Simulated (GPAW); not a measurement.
## Si2Mo: convergence and level of theory in optics

Aim: to see which settings the spectrum of Si2Mo depends on, and what each costs. The cell comes from an older database entry, whose edges can differ from later determinations, mostly by under a per cent.

Main program and level: GPAW 26.7.0; DFT, PBE, plane-wave PAW (GPAW data sets), scalar-relativistic, RPA, optical limit.

The database entry behind the starting cell is an old determination (1927), so it need not match the best structure at ambient conditions.

### 1. The starting structure

The structure is tetragonal, space group I4/mmm (No. 139). Conventional cell: a = 3.200 Å, b = 3.200 Å, c = 7.861 Å, α = 90.00°, β = 90.00°, γ = 90.00°. Nearest to Mo lie 10 Si at 2.62 Å. Nearest to Si lie 5 Si at 2.61 to 2.63 Å and 5 Mo at 2.62 Å. Farther neighbours are not listed.

Coordinates:

```
Mo Si
1.0
    -1.60000    1.60000    3.93050
     1.60000   -1.60000    3.93050
     1.60000    1.60000   -3.93050
Mo Si
1 2
Direct
  0.00000 0.00000 0.00000
  0.66700 0.66700 0.00000
  0.33300 0.33300 0.00000
```

### 2. Ground state

The self-consistent density comes first; it also tells whether there is a gap, which decides the occupations and the need for a Drude term.

This step: DFT, PBE, plane-wave PAW (GPAW data sets), scalar-relativistic, ground state (GPAW 26.7.0).

File gs.py:

```python
from ase import Atoms
from ase.dft.bandgap import bandgap
from gpaw import GPAW, PW, FermiDirac

atoms = Atoms(['Mo', 'Si', 'Si'],
              cell=[[-1.60000000, 1.60000000, 3.93050000],
                    [1.60000000, -1.60000000, 3.93050000],
                    [1.60000000, 1.60000000, -3.93050000]],
              scaled_positions=[[0.00000000, 0.00000000, 0.00000000],
                                [0.66700000, 0.66700000, 0.00000000],
                                [0.33300000, 0.33300000, 0.00000000]],
              pbc=[True, True, True])
atoms.calc = GPAW(mode=PW(400), xc='PBE', kpts={'size': (10, 10, 10), 'gamma': True},
                  occupations=FermiDirac(0.05), maxiter=150, txt='gs.txt')
print('energy (eV)', atoms.get_potential_energy())
print('Fermi level (eV)', atoms.calc.get_fermi_level())
print('valence electrons', atoms.calc.get_number_of_electrons())
print('gap (eV)', bandgap(atoms.calc, output=None)[0])
print('direct gap (eV)', bandgap(atoms.calc, direct=True, output=None)[0])
atoms.calc.write('gs.gpw')
```

The run is started by

```sh
> OMP_NUM_THREADS=1 python gs.py
```

Numbers of over 12 decimals in the logs are rounded to 6 here.

Log:

```text
__  _  _
 | _ |_)|_||  |
 |__||  | ||/\| - 26.7.0

Versions:
  Python: 3.12.14
  ASE:    3.29.0
  Numpy:  2.5.5
  Scipy:  1.18.1
  Libxc:  7.0.0

Input parameters:
  mode=PW(ecut=400.0),
  kpts=MonkhorstPack(size=(10, 10, 10), gamma=True),
  maxiter=150,
  occupations=Occupations(name='fermi-dirac', width=0.05, fixmagmom=False),
  xc=XC(name='PBE')

Diagonalizing LCAO Hamiltonian
Converting LCAO to pw mode

       Si

[...]
|          0 |       -48.666 |     2.000 |
|        ... |               |           |
|          2 |       -22.765 |     2.000 |
|          3 |       -22.765 |     2.000 |
[...]
|         16 |        17.115 |     0.000 |
|         17 |        22.694 |     0.000 |

No gap
No difference between direct/indirect transitions

--- standard output ---
energy (eV) -23.484349
Fermi level (eV) 12.098646
valence electrons 22.0
gap (eV) 0.0
direct gap (eV) 0.0
[key lines of the parts left out:]
Converged in 9 steps
Free energy:     -23.485997
dipole moment: (-12.902702, -12.902702, 2.405329)  # |e|*Ang
```

The job ended after 33 s (1 thread of Arm Neoverse V2, shared host; peak memory 0.17 GiB).

This step gave:

```
energy       : -23.48 eV
Fermi energy : 12.10 eV
electrons    : 22
```

There are states at the Fermi level within the smearing, so the occupations stay smeared and the carriers get a Drude term.

### 3. Bands for the response

The response needs many more empty bands than the density does.

This step: DFT, PBE, plane-wave PAW (GPAW data sets), scalar-relativistic, bands at fixed density (GPAW 26.7.0).

File nscf.py:

```python
from ase.dft.bandgap import bandgap
from gpaw import GPAW, FermiDirac

calc = GPAW('gs.gpw').fixed_density(kpts={'size': (18, 18, 18), 'gamma': True}, nbands=39, convergence={'bands': 33},
                                    occupations=FermiDirac(0.05), txt='nscf.txt')
print('gap (eV)', bandgap(calc, output=None)[0])
print('direct gap (eV)', bandgap(calc, direct=True, output=None)[0])
print('top band over the Fermi level (eV)', min(calc.get_eigenvalues(kpt=k)[32] for k in range(len(calc.get_ibz_k_points()))) - calc.get_fermi_level())
calc.write('full.gpw', mode='all')
```

The run is started by

```sh
> OMP_NUM_THREADS=1 python nscf.py
```

Log:

```text
Diagonalizing LCAO Hamiltonian
Converting LCAO to pw mode
convergence criteria:
- Maximum integral of absolute [eigenst]ate change: 4e-08 eV^2 / valence electron
maximum number of iterations: 150

SCF iterations
|iter     |      energy | eigst |  dens |
|iter:   1||             | +3.04 |       |
|iter:   2||             | +1.43 |       |
|iter:   3||             | +0.53 |       |
[...]
|iter:  14||             | -6.24 |       |
|iter:  15||             | -6.81 |       |
|iter:  16||             | -7.45c|       |
SCF steps: 16
  __  _  _
 | _ |_)|_||  |
 |__||  | ||/\| - 26.7.0

Versions:
  Python: 3.12.14
  ASE:    3.29.0
  Numpy:  2.5.5
  Scipy:  1.18.1
  Libxc:  7.0.0

Input parameters:
  mode=PW(ecut=400.0),
  convergence={'bands': 33},
  gpts=array([21, 21, 21]),
  kpts=MonkhorstPack(size=(18, 18, 18), gamma=True),
  maxiter=150,
  nbands=39,
  occupations=Occupations(name='fermi-dirac', width=0.05, fixmagmom=False),
  parallel={},
  xc=XC(name='PBE')

--- standard output ---
gap (eV) 0.0
direct gap (eV) 0.0
top band over the Fermi level (eV) 25.225480
```

Elapsed: 8.2 min, on 1 thread; peak memory 0.46 GiB.

### 4. Dielectric function, RPA

Transitions between filled and empty bands, summed over the zone, give the optical response, so mesh, band count and broadening shape it.

The induced potential is part of this response.

This step: DFT, PBE, plane-wave PAW (GPAW data sets), scalar-relativistic, RPA, optical limit (GPAW 26.7.0).

File df.py:

```python
from gpaw.response.df import DielectricFunction

df = DielectricFunction('full.gpw', frequencies={'type': 'nonlinear', 'domega0': 0.03, 'omega2': 8},
                        ecut=80,
                        eta=0.1,
                        nbands=33,
                        rate=0.03,
                        txt='df.txt')
for direction in ['x', 'z']:
    df.get_dielectric_function(xc='RPA', direction=direction, filename=f'df_{direction}.csv')
```

The run is started by

```sh
> OMP_NUM_THREADS=1 python df.py
```

Log:

```text
Using integrator: PointIntegrator
NonLinearFrequencyDescriptor(from 0.000 to 91.912 eV, 533 points)
Nonperiodic BCs:  [False False False]
Using integrator: PointIntegrator
NonLinearFrequencyDescriptor(from 0.000 to 91.912 eV, 533 points)
Nonperiodic BCs:  [False False False]
Using integrator: PointIntegrator

Calculating chi0 body with:
    Ground state adapter containing:
    Number of spins: 1
    Number of kpoints: 5832
    Number of irreducible kpoints: 480
    Number of completely occupied states: 8
    Number of partially occupied states: 13

[...]
Integral kind: spectral function wings

Calculating drude chi0 with:
    Number of frequency points:533
    Plasma frequency decay rate: 0.03 eV

    Ground state adapter containing:
    Number of spins: 1
    Number of kpoints: 5832
    Number of irreducible kpoints: 480
    Number of completely occupied states: 8
    Number of partially occupied states: 13

Symmetries of q_c:
    Direct symmetries (Uq -> q): 16
    Indirect symmetries (TUq -> q): 0
In total 16 allowed symmetries.

480 groups of equivalent kpoints. 91.769547% reduction.

Integral kind: intraband
Plasma frequency:
[[1.8 -0.j 0.  +0.j 0.  +0.j]
 [0.  +0.j 1.8 -0.j 0.  +0.j]
 [0.  +0.j 0.  +0.j 2.65+0.j]]
```

It took 82 s on 1 thread; peak memory 0.4 GiB.

Read-outs, printed or worked out from the files:

* centre of weight of the strongest loss peak in the window: 21.19 eV

Sum at mesh points, not converged in k. Table of Im ε by photon energy; read off at these points:

```tsv
photon energy (eV)	E ∥ x	E ∥ z
0.50	4.45	3.91
1.00	4.05	3.31
1.50	4.68	9.04
2.00	5.21	13.7
2.50	12.7	37.4
3.00	13.9	32.9
3.50	19.2	22.2
4.00	29.6	20.4
4.50	21.6	15.5
5.00	20.5	13.6
5.50	24.2	18.1
5.61	24.6	17.8
6.00	21.9	19.6
6.50	15.2	18.4
7.00	11.2	14.8
7.50	7.79	9.80
8.00	5.97	5.98
8.50	4.44	4.26
9.00	4.10	3.52
9.50	3.11	2.81
10.00	2.31	1.92
10.50	1.70	1.58
11.00	1.58	1.10
11.50	1.40	0.924
12.00	1.28	0.745
12.50	0.999	0.684
13.00	0.836	0.577
13.50	0.754	0.571
14.00	0.675	0.441
14.50	0.560	0.383
15.00	0.415	0.322
15.50	0.348	0.302
16.00	0.306	0.273
16.50	0.266	0.215
17.00	0.243	0.197
17.50	0.201	0.156
18.00	0.176	0.132
18.50	0.156	0.125
19.00	0.161	0.118
19.50	0.146	0.113
20.00	0.135	0.115
20.50	0.121	0.101
21.00	0.124	0.0957
21.50	0.133	0.0867
22.00	0.121	0.0799
22.50	0.108	0.0805
23.00	0.0992	0.0745
23.50	0.0994	0.0717
24.00	0.0914	0.0730
24.50	0.0795	0.0779
```

The most distinct maxima of the Im ε (E ∥ x) lie at 4.02 and 5.61 eV, the highest at 4.02 eV.

### 5. ALDA kernel

The adiabatic LDA kernel adds short-range exchange and correlation to the response; in crystals it binds no excitons.

This step: DFT, PBE, plane-wave PAW (GPAW data sets), scalar-relativistic, linear-response TDDFT with the ALDA kernel, optical limit (GPAW 26.7.0).

Changes to df.py since step 4:

```diff
@@ -8,3 +8,3 @@
                         txt='df.txt')
-for direction in ['x', 'z']:
-    df.get_dielectric_function(xc='RPA', direction=direction, filename=f'df_{direction}.csv')
+for direction in ['x']:
+    df.get_dielectric_function(xc='ALDA', direction=direction, filename=f'df_{direction}.csv')
```

The run is started by

```sh
> OMP_NUM_THREADS=1 python df.py
```

Log:

```text
Using integrator: PointIntegrator
NonLinearFrequencyDescriptor(from 0.000 to 91.912 eV, 533 points)
Nonperiodic BCs:  [False False False]
Using integrator: PointIntegrator
NonLinearFrequencyDescriptor(from 0.000 to 91.912 eV, 533 points)
Nonperiodic BCs:  [False False False]
Using integrator: PointIntegrator

Calculating chi0 body with:
    Ground state adapter containing:
    Number of spins: 1
    Number of kpoints: 5832
    Number of irreducible kpoints: 480
    Number of completely occupied states: 8
    Number of partially occupied states: 13

[...]
Integral kind: spectral function wings

Calculating drude chi0 with:
    Number of frequency points:533
    Plasma frequency decay rate: 0.03 eV

    Ground state adapter containing:
    Number of spins: 1
    Number of kpoints: 5832
    Number of irreducible kpoints: 480
    Number of completely occupied states: 8
    Number of partially occupied states: 13

Symmetries of q_c:
    Direct symmetries (Uq -> q): 16
    Indirect symmetries (TUq -> q): 0
In total 16 allowed symmetries.

480 groups of equivalent kpoints. 91.769547% reduction.

Integral kind: intraband
Plasma frequency:
[[1.8 -0.j 0.  +0.j 0.  +0.j]
 [0.  +0.j 1.8 -0.j 0.  +0.j]
 [0.  +0.j 0.  +0.j 2.65+0.j]]
```

It took 84 s on 1 thread; peak memory 0.86 GiB.

Numbers from this step:

| Quantity | Value |
| --- | --- |
| centre of weight of the strongest loss peak in the window | 21.14 eV |

The Im ε has structure finer than the step of the table below, so its rows give means over 1 eV, whole bins alone (the curve runs from 0.305 to 25.0 eV). Peaks (eV: height): base run 4.0: 29.6, 5.6: 24.6; ALDA kernel 4.0: 30.2, 5.6: 25.

The runs together. Table of Im ε by photon energy; means over each step:

```tsv
photon energy (eV)	base run	ALDA kernel
1	4.23	4.25
2	6.68	6.81
3	14.3	14.6
4	25.2	25.8
5	21.3	21.6
6	21.0	21.0
7	11.3	11.1
8	6.02	5.93
9	3.87	3.83
10	2.30	2.26
11	1.55	1.54
12	1.23	1.23
13	0.866	0.862
14	0.665	0.663
15	0.433	0.430
16	0.309	0.306
17	0.236	0.232
18	0.177	0.173
19	0.156	0.153
20	0.134	0.132
21	0.124	0.124
22	0.122	0.122
23	0.101	0.102
24	0.0894	0.0888
```

The centre of weight of the strongest loss peak goes from 21.2 to 21.1 eV, at about the same cost with the bands' step included (this step alone took 84 s, against 82 s). The two runs hold different numbers of directions, so their times don't compare closely.

### 6. Another setting tried

In this try the input is made faulty on purpose, to show what that does.

This step: DFT, PBE, plane-wave PAW (GPAW data sets), scalar-relativistic, RPA, optical limit (GPAW 26.7.0).

Changes to df.py since step 5:

```diff
@@ -7,4 +7,5 @@
                         rate=0.03,
+                        intraband=False,
                         txt='df.txt')
 for direction in ['x']:
-    df.get_dielectric_function(xc='ALDA', direction=direction, filename=f'df_{direction}.csv')
+    df.get_dielectric_function(xc='RPA', direction=direction, filename=f'df_{direction}.csv')
```

The run is started by

```sh
> OMP_NUM_THREADS=1 python df.py
```

Log:

```text
Using integrator: PointIntegrator
NonLinearFrequencyDescriptor(from 0.000 to 91.912 eV, 533 points)
Nonperiodic BCs:  [False False False]
Using integrator: PointIntegrator
NonLinearFrequencyDescriptor(from 0.000 to 91.912 eV, 533 points)
Nonperiodic BCs:  [False False False]

Calculating chi0 body with:
    Ground state adapter containing:
    Number of spins: 1
    Number of kpoints: 5832
    Number of irreducible kpoints: 480
    Number of completely occupied states: 8
    Number of partially occupied states: 13

    Linear response parametrization:
    q_c: [0.0, 0.0, 0.0]
    Number of frequency points: 533
    Planewave cutoff: 80.0
    Number of bands: 33
    Number of planewaves: 77
    Broadening (eta): 0.1

Integrating chi0 body.

Symmetries of q_c:
    Direct symmetries (Uq -> q): 16
    Indirect symmetries (TUq -> q): 0
In total 16 allowed symmetries.

480 groups of equivalent kpoints. 91.769547% reduction.

Integral kind: spectral function

Calculating chi0 optical extensions with:
    Ground state adapter containing:
    Number of spins: 1
    Number of kpoints: 5832
    Number of irreducible kpoints: 480
    Number of completely occupied states: 8
    Number of partially occupied states: 13

    Linear response parametrization:
    Number of frequency points: 533
    Planewave cutoff: 80.0
    Number of bands: 33
    Number of planewaves: 77
    Broadening (eta): 0.1
Integrating chi0 head and wings.

Symmetries of q_c:
    Direct symmetries (Uq -> q): 16
    Indirect symmetries (TUq -> q): 0
In total 16 allowed symmetries.

480 groups of equivalent kpoints. 91.769547% reduction.

Integral kind: spectral function wings
```

Wall time 76 s (1 thread); peak memory 0.4 GiB.

The run finished. A setting was moved off its sound value on purpose, so it serves as a test and not as the result.

The fault put into the input: the carriers' term left out of a metal.

The cure is to go back to the base run's input.

The centre of weight of the strongest loss peak goes from 21.2 to 21.1 eV, at about the same cost with the bands' step included (this step alone took 76 s, against 82 s).

The Im ε has structure finer than the step of the table below, so its rows give means over 1 eV, whole bins alone (the curve runs from 0.305 to 25.0 eV). Peaks (eV: height): sound run 4.0: 29.6, 5.6: 24.6; this run 4.0: 29.6, 5.6: 24.6.

The runs together. Table of Im ε by photon energy; means over each step:

```tsv
photon energy (eV)	sound run	this run
1	4.23	3.89
2	6.68	6.65
3	14.3	14.3
4	25.2	25.2
5	21.3	21.3
6	21.0	21.0
7	11.3	11.3
8	6.02	6.02
9	3.87	3.87
10	2.30	2.30
11	1.55	1.55
12	1.23	1.23
13	0.866	0.866
14	0.665	0.665
15	0.433	0.433
16	0.309	0.309
17	0.236	0.236
18	0.177	0.177
19	0.156	0.156
20	0.134	0.134
21	0.124	0.124
22	0.122	0.122
23	0.101	0.101
24	0.0894	0.0894
```

### 7. Fewer bands

The geometry of step 4 again, with the band count changed.

How many empty bands does the window need?

Changes to df.py since step 6:

```diff
@@ -5,5 +5,4 @@
                         eta=0.1,
-                        nbands=33,
+                        nbands=18,
                         rate=0.03,
-                        intraband=False,
                         txt='df.txt')
```

The run is started by

```sh
> OMP_NUM_THREADS=1 python df.py
```

Log:

```text
Using integrator: PointIntegrator
NonLinearFrequencyDescriptor(from 0.000 to 71.584 eV, 508 points)
Nonperiodic BCs:  [False False False]
Using integrator: PointIntegrator
NonLinearFrequencyDescriptor(from 0.000 to 71.584 eV, 508 points)
Nonperiodic BCs:  [False False False]
Using integrator: PointIntegrator

Calculating chi0 body with:
    Ground state adapter containing:
    Number of spins: 1
    Number of kpoints: 5832
    Number of irreducible kpoints: 480
    Number of completely occupied states: 8
    Number of partially occupied states: 13

[...]
Integral kind: spectral function wings

Calculating drude chi0 with:
    Number of frequency points:508
    Plasma frequency decay rate: 0.03 eV

    Ground state adapter containing:
    Number of spins: 1
    Number of kpoints: 5832
    Number of irreducible kpoints: 480
    Number of completely occupied states: 8
    Number of partially occupied states: 13

Symmetries of q_c:
    Direct symmetries (Uq -> q): 16
    Indirect symmetries (TUq -> q): 0
In total 16 allowed symmetries.

480 groups of equivalent kpoints. 91.769547% reduction.

Integral kind: intraband
Plasma frequency:
[[1.8 -0.j 0.  +0.j 0.  +0.j]
 [0.  +0.j 1.8 -0.j 0.  +0.j]
 [0.  +0.j 0.  +0.j 2.65+0.j]]
```

The job ended after 44 s (1 thread; peak memory 0.4 GiB).

(Part 1 of 2 ends here.)

[Machine, clock and banner lines and Python warnings are left out of the logs.]

[Logs are printed without paths, hosts, clocks, repeated set-up lines and the standing remarks that a program may print on its own settings, such as how far it seeks lower states.]

[Hosts, paths, dates, database ids (printed as entryN), source tags and the programs' standing remarks are cut or masked in the printed files.]
